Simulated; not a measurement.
# Bi2C3N6 (R32): a many-body input that goes wrong, and its mend

A first try at the G0W0 gap of Bi2C3N6 (R32), what the program said, and an input that works.

Program: an electronic-structure code. Level of theory: G0W0 on PBE, plane waves, PAW; PAW set soft_1. Results are calculated unless marked as measured.

## 1. Set-up

The structure is trigonal, space group R32 (No. 155). The conventional cell has a = 6.768 Å, b = 6.768 Å, c = 15.282 Å, α = 90.00°, β = 90.00°, γ = 120.00°. Nearest to Bi lie 6 N at 2.45 to 2.49 Å. Nearest to C lie 2 N at 1.23 Å. Nearest to N lie 1 C at 1.23 Å and 2 Bi at 2.45 to 2.49 Å. Farther neighbours and most contacts between anions are not listed.

Coordinates:

```
Bi C N
1.0
     3.38425    1.95390    5.09404
    -3.38425    1.95390    5.09404
     0.00000   -3.90779    5.09404
Bi C N
2 3 6
Direct
  0.17492 0.17492 0.17492
  0.82508 0.82508 0.82508
  0.00000 0.72460 0.27540
  0.72460 0.27540 0.00000
  0.27540 0.00000 0.72460
  0.38835 0.99202 0.84259
  0.99202 0.84259 0.38835
  0.84259 0.38835 0.99202
  0.15741 0.00798 0.61165
  0.61165 0.15741 0.00798
  0.00798 0.61165 0.15741
```

The cell and positions are those that the Materials Project relaxed with its own functionals (PBE, PBE+U or r2SCAN), kept fixed. Spin-orbit coupling is left out unless a step names it.

## 2. First try

The input, input.yaml:

```yaml
crystal:
  lattice:
    - [3.3842464878, 1.9538956208, 5.0940350304]
    - [-3.3842464878, 1.9538956208, 5.0940350304]
    - [0.0, -3.9077912415, 5.0940350304]
  atoms:
    - { symbol: Bi, position: [0.17491781, 0.17491781, 0.17491781] }
    - { symbol: Bi, position: [0.82508219, 0.82508219, 0.82508219] }
    - { symbol: C, position: [0.0, 0.72460066, 0.27539934] }
    - { symbol: C, position: [0.72460066, 0.27539934, 0.0] }
    - { symbol: C, position: [0.27539934, 0.0, 0.72460066] }
    - { symbol: "N", position: [0.38835078, 0.99201894, 0.84259242] }
    - { symbol: "N", position: [0.99201894, 0.84259242, 0.38835078] }
    - { symbol: "N", position: [0.84259242, 0.38835078, 0.99201894] }
    - { symbol: "N", position: [0.15740758, 0.00798106, 0.61164922] }
    - { symbol: "N", position: [0.61164922, 0.15740758, 0.00798106] }
    - { symbol: "N", position: [0.00798106, 0.61164922, 0.15740758] }
kpoints:
  mp_grid: { grid: [2, 2, 2] }
hamiltonian:
  xc: pbe
  pseudopotentials: { kind: paw, paw: { folder: soft_1 } }
scf:
  occupations: { method: fixed }
gw:
  n_empty_bands: 213
  ecut_chi: 2
  qp_bands: [v3, c3]
  qp_kpoints: band_edges
  screening: { model: contour_deformation }
```

Command:

```sh
dft run input.yaml --threads 2 --pin off --max-ram 92160MiB --backend cuda --events-out ev --progress --plain --runs-dir out --devices 1 --max-vram 13GiB
```

Numbers of over 12 decimals in the logs are rounded to 6 here.

What it wrote:

```text
GPUs: using 1 of 1 available (devices: 1).
Engine: dft, x86_64-unknown-linux-gnu
Pseudopotentials: kind: paw
Pseudopotential: Bi, paw, valence charge 15, recommended cutoff 420 eV (normal), soft_1/Bi.paw
Pseudopotential: C, paw, valence charge 4, recommended cutoff 420 eV (normal), soft_1/C.paw
Pseudopotential: N, paw, valence charge 5, recommended cutoff 420 eV (normal), soft_1/N.paw
Functional definition: PBE
  parameter kappa = 0.804
  parameter beta = 0.066725
  exchange = pbe_x(kappa = kappa, mu = beta*pi^2/3)
  correlation = pbe_c(beta = beta)
device memory: the entry about to start is reckoned to put 2.3 GiB on a device that reports 49.0 GiB free (of which the cap on the GPU budget leaves the run 13.0 GiB)
GPU FFT provider: cuFFT
GPU libraries: cuBLAS 13.8.2, cuFFT 12.4.0, cuSOLVER 12.3.4
Crystal: 11 atoms, lattice volume = 202.105 Å³
Basis set: ecut = 420 eV, 3959 PW (Γ)
Bands: 47, of which v1, the nominal top of the filled ones, is band 36 counted from 1 (35 counted from 0)
Symmetry: 6 space group operations
Space group: R32 (ITA 155), of the structure as read, at distance tolerance 5.9e-5 Å
k-points: 4 of 8
Non-local potential: Bi, projectors of the file, l = 0: 2, l = 1: 2, l = 2: 2, l = 3: 1
Non-local potential: C, projectors of the file, l = 0: 2, l = 1: 2, l = 2: 1
Non-local potential: N, projectors of the file, l = 0: 2, l = 1: 2, l = 2: 1
PAW form: soft (Blöchl's): semilocal exchange-correlation on the pseudo side does not see the compensation charge
PAW one-centre angular grid: Bi, 590 points (default); XC on 64 Gauss nodes
PAW one-centre angular grid: C, 110 points (default); XC on 64 Gauss nodes
PAW one-centre angular grid: N, 110 points (default); XC on 64 Gauss nodes
Initial density: superposition of atomic densities (chi_scale 0.1, normalization cell, long waves kept (reshape's long-wave potential 0.07 eV rms))
Initial wavefunctions: pseudopotential atomic-orbital guess
GPU buffer pool allocated for 91125 grid points (all kernels)
GPU transforms: local potential and band sums: pruned to the plane-wave sphere, on 45×45×45
Functional: x = pbe(κ = 0.804, μ = 0.219515), c = pbe(β = 0.066725)
SCF iter   1: F=—  HF=-27857.756828 eV  |F-HF|=—  |Δ(HF+E_count)|=         —  Δρ=9.23e-2  dr2=1.83e1  ethr=3.10e-3  ⟨swp⟩=5.0  Hψ=697  notcnv=0  defer=35
preconditioner: auto → Resta (q_TF=auto, 2.297 Å⁻¹)  ε∞=2.7  [insulator: Δε(μ)=3.113 eV  Ē_g=16.990 eV  n_scr=50 (ndim 8)  ℏωp=22.2 eV  f_vac=0.173  ε∞_Penn≈2.7]
SCF iter   2: F=—  HF=-27852.688545 eV  |F-HF|=—  |Δ(HF+E_count)|=    5.07e0  Δρ=3.87e-2  dr2=1.82e0  ethr=3.10e-3  ⟨swp⟩=3.5  Hψ=416  notcnv=0  defer=34
SCF iter   3: F=—  HF=-27852.301832 eV  |F-HF|=—  |Δ(HF+E_count)|=   3.87e-1  Δρ=1.63e-2  dr2=4.62e-1  ethr=2.53e-3  ⟨swp⟩=2.0  Hψ=272  notcnv=0  defer=34
SCF iter   4: F=—  HF=-27852.234189 eV  |F-HF|=—  |Δ(HF+E_count)|=   6.76e-2  Δρ=4.35e-3  dr2=3.57e-2  ethr=6.41e-4  ⟨swp⟩=3.0  Hψ=373  notcnv=0  defer=35
SCF iter   5: F=—  HF=-27852.239659 eV  |F-HF|=—  |Δ(HF+E_count)|=   5.47e-3  Δρ=1.07e-3  dr2=3.73e-3  ethr=4.96e-5  ⟨swp⟩=2.5  Hψ=260  notcnv=0  defer=35
SCF iter   6: F=—  HF=-27852.242453 eV  |F-HF|=—  |Δ(HF+E_count)|=   2.79e-3  Δρ=2.81e-4  dr2=3.00e-4  ethr=5.18e-6  ⟨swp⟩=2.0  Hψ=238  notcnv=0  defer=35
SCF iter   7: F=—  HF=-27852.242711 eV  |F-HF|=—  |Δ(HF+E_count)|=   2.59e-4  Δρ=6.62e-5  dr2=1.37e-5  ethr=4.16e-7  ⟨swp⟩=2.0  Hψ=268  notcnv=0  defer=35
SCF iter   8: F=—  HF=-27852.242722 eV  |F-HF|=—  |Δ(HF+E_count)|=   1.03e-5  Δρ=1.81e-5  dr2=5.90e-7  ethr=1.90e-8  ⟨swp⟩=3.0  Hψ=332  notcnv=0  defer=22
SCF iter   9: F=-27852.242722 eV  HF=-27852.242722 eV  |F-HF|=5.96e-8  |Δ(HF+E_count)|=   3.22e-7  Δρ=3.01e-6  dr2=3.03e-8  ethr=1.39e-10  ⟨swp⟩=11.8  Hψ=857  notcnv=0
SCF 1 converged in 9 iterations: F = -27852.242722 eV  dr2 = 3.03e-8
[...]
device memory: the entry about to start is reckoned to put 2.9 GiB on a device that reports 49.2 GiB free (of which the cap on the GPU budget leaves the run 13.0 GiB)
NSCF: frozen V_eff on 4 k-points
[...]
device memory: the entry about to start is reckoned to put 2.9 GiB on a device that reports 48.3 GiB free (of which the cap on the GPU budget leaves the run 13.0 GiB)
NSCF: frozen V_eff on 4 k-points
G₀W₀ screening: q 1/4
[... further progress lines ...]
device memory: the entry about to start is reckoned to put 1.0 GiB on a device that reports 44.7 GiB free (of which the cap on the GPU budget leaves the run 13.0 GiB)
NSCF: frozen V_eff on 1 k-points
device memory: the entry about to start is reckoned to put 1.0 GiB on a device that reports 44.7 GiB free (of which the cap on the GPU budget leaves the run 13.0 GiB)
NSCF: frozen V_eff on 1 k-points
device memory: the entry about to start is reckoned to put 1.0 GiB on a device that reports 44.7 GiB free (of which the cap on the GPU budget leaves the run 13.0 GiB)
NSCF: frozen V_eff on 1 k-points
SCF converged after 9 iterations
Free energy (F): -27852.242722 eV
Harris-Foulkes:  -27852.242722 eV  (|F-HF|=5.96e-8)
Internal energy: -27852.242722 eV  (E = F + TS)
E sigma→0 (E₀):  -27852.242722 eV
Fermi energy:    4.171539 eV
--- Per-component energies (eV) ---
  E_band       = -553.560499
  E_kinetic    = 1522.357419
  E_local      = -6264.894120  (includes V_loc(G=0)·N_el)
  E_nonlocal   = 1104.797566
  E_hartree    = 2341.644048
  E_xc         = -793.949538
  E_vxc        = -876.561319  (∫ρ·V_xc dr)
  E_paw        = -22387.737002  (= ΣΔE_a)
  E_vpaw       = -722.551143  (= ΣTr[D̂ρ^β])
  E_aug_tail   = 0.005795  (compensation charges beyond the density's cutoff)
  E_ewald      = -3374.466889
  E_smearing   = -0.000000  (= −TS)
  E_closure    = -0.000000  (closes the sum)
  Σ components = -27852.242722   (vs F -27852.242722, Δ=0.00e0)
--- Band table (eV) ---
  k-point 0: bands = [... 32 lower, 2.3598, 3.3837, 3.3837, 4.1715, 7.1611, 7.2961, 7.2961, 7.7523, ... 7 higher]
  k-point 1: bands = [... 32 lower, 2.5413, 2.9832, 3.2995, 3.3265, 6.6980, 6.9124, 7.3446, 7.8139, ... 7 higher]
  k-point 2: bands = [... 32 lower, 2.5548, 2.8732, 3.2728, 3.6653, 6.3604, 6.7965, 7.2673, 7.8547, ... 7 higher]
  k-point 3: bands = [... 32 lower, 2.1694, 3.0040, 3.0040, 3.8700, 6.2962, 6.2962, 6.7387, 7.9708, ... 7 higher]
--- G₀W₀: contour deformation, 6 samples at zero and on the imaginary axis and 1 off it, 8 q-points, 213 empty bands' worth ---
  eigenvalues of the whole cell's RPA ε∞ on this k-mesh (on a slab, of 1 + 4πα/V) = 4.3239, 4.3239, 8.5091; static W/v taken at q = 0 is 0.182403
  bands read: the sum over 249 bands ends inside a degenerate multiplet in 1 slot, whose members it reads at an even weight; the widest, k=3: bands 249 to 250 (counted from 1) at 1/2 each
  gw.qp_kpoints: band_edges: 4 of 4 stored k-points solved, in 1 pass; an edge of the gap read off the rows below is read off those points alone
  `?` marks the rows in doubt; gw_qp.tsv's column doubts and the gw_qp event give each row's grounds
    ik  band        ε_KS         Σx   Σc(E_QP)       V_xc       Z   E_QP_lin       E_QP  E_QP is
     0    34      3.3837   -20.5689     2.4520   -17.3733  0.8411     2.6301     2.6402  root
     0    35      3.3837   -20.5689     2.4520   -17.3733  0.8411     2.6301     2.6402  root
     0    36      4.1715   -20.0487     1.9727   -17.9858  0.8497     4.0813     4.0814  root
     0    37      7.1611   -10.4563    -2.6043   -15.0828  0.8473     9.2885     9.1833  root ?
     0    38      7.2961   -10.3780    -2.7173   -14.8000  0.8413     9.0734     9.0009  root
     0    39      7.2961   -10.3780    -2.7173   -14.8000  0.8413     9.0734     9.0009  root
     1    34      2.9832   -19.8526     2.4139   -16.7351  0.8384     2.2699     2.2795  root
     1    35      3.2995   -20.2073     2.3832   -17.1618  0.8402     2.6290     2.6371  root
     1    36      3.3265   -20.0577     2.2027   -17.4448  0.8433     2.9135     2.9163  root
     1    37      6.6980   -10.0895    -2.5339   -14.3863  0.8489     8.5304     8.4609  root
     1    38      6.9124    -9.0823    -2.6668   -13.2542  0.8438     8.4695     8.4174  root
     1    39      7.3446   -10.4881    -2.6860   -15.0887  0.8445     9.3553     9.2592  root
     2    34      2.8732   -20.0369     2.3887   -16.9097  0.8402     2.1243     2.1347  root
     2    35      3.2728   -20.5181     2.4258   -17.3298  0.8409     2.4996     2.5104  root
     2    36      3.6653   -19.9767     2.3074   -17.1088  0.8424     3.0994     3.1048  root
[...]
3    35      3.0040   -20.3147     2.6348   -16.7386  0.8354     2.0437     2.0627  root
     3    36      3.8700   -20.0418     2.3062   -17.1674  0.8430     3.2963     3.3018  root
     3    37      6.2962    -9.7774    -2.4608   -13.8024  0.8484     7.9098     7.8604  root
     3    38      6.2962    -9.7774    -2.4608   -13.8024  0.8484     7.9098     7.8604  root
     3    39      6.7387    -8.9533    -2.5787   -12.9786  0.8488     8.2260     8.1852  root
```

Run time: 15 s. Hardware: 1 × NVIDIA H100 80GB HBM3 (shared by 6 runs) with 2 threads of AMD EPYC 7R13 (Zen 3), shared host; peak memory 1.1 GiB; 6.5 s of CPU time.

**What went wrong?**

The run ended normally, though the input holds a fault or crude settings.

The fault: screening cutoff of a few eV. Such a cutoff keeps only a few plane waves in the dielectric matrix, so local fields and the Coulomb hole are lost.

It printed a gap of 3.78 eV, which is an artefact of the settings.

## 3. A better input

Now the one-shot GW correction: screening in the RPA, then the self-energy of the levels asked for. This step takes PAW set soft_1 files.

Changes to input.yaml since step 2:

```diff
@@ -25,4 +25,4 @@
 gw:
-  n_empty_bands: 213
-  ecut_chi: 2
+  n_empty_bands: 472
+  ecut_chi: 102
   qp_bands: [v3, c3]
```

What it wrote:

```text
GPUs: using 1 of 1 available (devices: 1).
[...]
GPU FFT provider: cuFFT
GPU libraries: cuBLAS 13.8.2, cuFFT 12.4.0, cuSOLVER 12.3.4
Crystal: 11 atoms, lattice volume = 202.105 Å³
Basis set: ecut = 420 eV, 3959 PW (Γ)
Bands: 47, of which v1, the nominal top of the filled ones, is band 36 counted from 1 (35 counted from 0)
Symmetry: 6 space group operations
[...]
k-points: 4 of 8
[...]
GPU buffer pool allocated for 91125 grid points (all kernels)
[...]
SCF iter   1: F=—  HF=-27857.756828 eV  |F-HF|=—  |Δ(HF+E_count)|=         —  Δρ=9.23e-2  dr2=1.83e1  ethr=3.10e-3  ⟨swp⟩=5.0  Hψ=697  notcnv=0  defer=35
[...]
SCF iter   9: F=-27852.242722 eV  HF=-27852.242722 eV  |F-HF|=5.96e-8  |Δ(HF+E_count)|=   3.22e-7  Δρ=3.01e-6  dr2=3.03e-8  ethr=1.39e-10  ⟨swp⟩=11.8  Hψ=857  notcnv=0
SCF 1 converged in 9 iterations: F = -27852.242722 eV  dr2 = 3.03e-8
[...]
0    34      3.3837   -20.5689     2.8501   -17.3733  0.7175     3.0355     3.0383  root
     0    35      3.3837   -20.5689     2.8501   -17.3733  0.7175     3.0355     3.0383  root
     0    36      4.1715   -20.0487     1.8347   -17.9858  0.7398     3.9425     3.9434  root
     0    37      7.1611   -10.4563    -3.8201   -15.0828  0.7595     7.9811     7.9675  root
     0    38      7.2961   -10.3780    -3.7419   -14.8000  0.7577     7.9864     7.9762  root
     0    39      7.2961   -10.3780    -3.7419   -14.8000  0.7577     7.9864     7.9762  root
     1    34      2.9832   -19.8526     2.7074   -16.7351  0.7208     2.5687     2.5730  root
     1    35      3.2995   -20.2073     2.6565   -17.1618  0.7227     2.9068     2.9104  root
[...]
3    36      3.8700   -20.0418     2.5188   -17.1674  0.7267     3.5116     3.5143  root
     3    37      6.2962    -9.7774    -3.4554   -13.8024  0.7710     6.8713     6.8657  root
     3    38      6.2962    -9.7774    -3.4554   -13.8024  0.7710     6.8713     6.8657  root
     3    39      6.7387    -8.9533    -3.5977   -12.9786  0.7815     7.1693     7.1662  root
[key lines of the parts left out:]
SCF converged after 9 iterations
Free energy (F): -27852.242722 eV
Fermi energy:    4.171539 eV
```

It took 15 s on 1 × NVIDIA H100 80GB HBM3 (shared by 6 runs) with 2 threads; peak memory 1.4 GiB; 9.4 s of CPU time.

Numbers from this step:

- bands summed: 508
- RPA ε∞ on this mesh (eigenvalues): 3.708, 3.708, 7.547
- plane waves in the screening matrix: 489
- q-points in the mesh: 8
- G0W0 gap on the mesh: 2.922 eV
- k of the valence top: 0, 0, 0
- k of the conduction bottom: -0.5, -0.5, -0.5
- starting gap on the mesh: 2.125 eV
- Z at the valence top: 0.7398
- Z at the conduction bottom: 0.7710
- least direct G0W0 gap on the computed points: 3.351 eV

The gap on the mesh goes from 2.12 eV to 2.92 eV, a correction of +0.80 eV. Between the two edge states, bare exchange in place of the xc potential would open the gap by 6.09 eV, and correlation takes back 5.29 eV.

## 4. What came out

```
first try  : converged after 15 s
better run : G0W0 gap on the mesh 2.92 eV (2×2×2 mesh, 472 empty bands, screening to 102 eV, PAW set soft_1 files)
```

In words: The second run differs in: empty bands and screening cutoff (eV). Bands and cutoff are finite, so the gap is not at the basis limit. The miss can reach some tenths of an eV and take either sign; the mesh is an error of its own. The 2×2×2 mesh is coarse for this cell (its supercell is 13 Å along the shortest edge). The RPA ε∞ on it, from the PBE start, is 3.71 and 7.55; such meshes misread the long-range screening, most where the gap is narrow. Where an edge is built on 6p states of lead, bismuth or thallium, scalar-relativistic gaps usually stand too wide, by a few tenths to over one eV. The many-body steps are scalar-relativistic: spin-orbit coupling is not in them.

[Paths, hosts, dates, memory and timing lines, banners, echoed tables and standing remarks are left out of the program output.]

[Logs are printed without paths, hosts, clocks, repeated set-up lines and the standing remarks that a program may print on its own settings, such as how far it seeks lower states.]

[Runs of the session that timed out or met a known fault of the program may be left out.]

[Cells called generated may have been cut or substituted from an entry of the Crystallography Open Database or the Materials Project.]

[Hosts, paths, dates, database ids (printed as entryN), source tags and the programs' standing remarks are cut or masked in the printed files.]
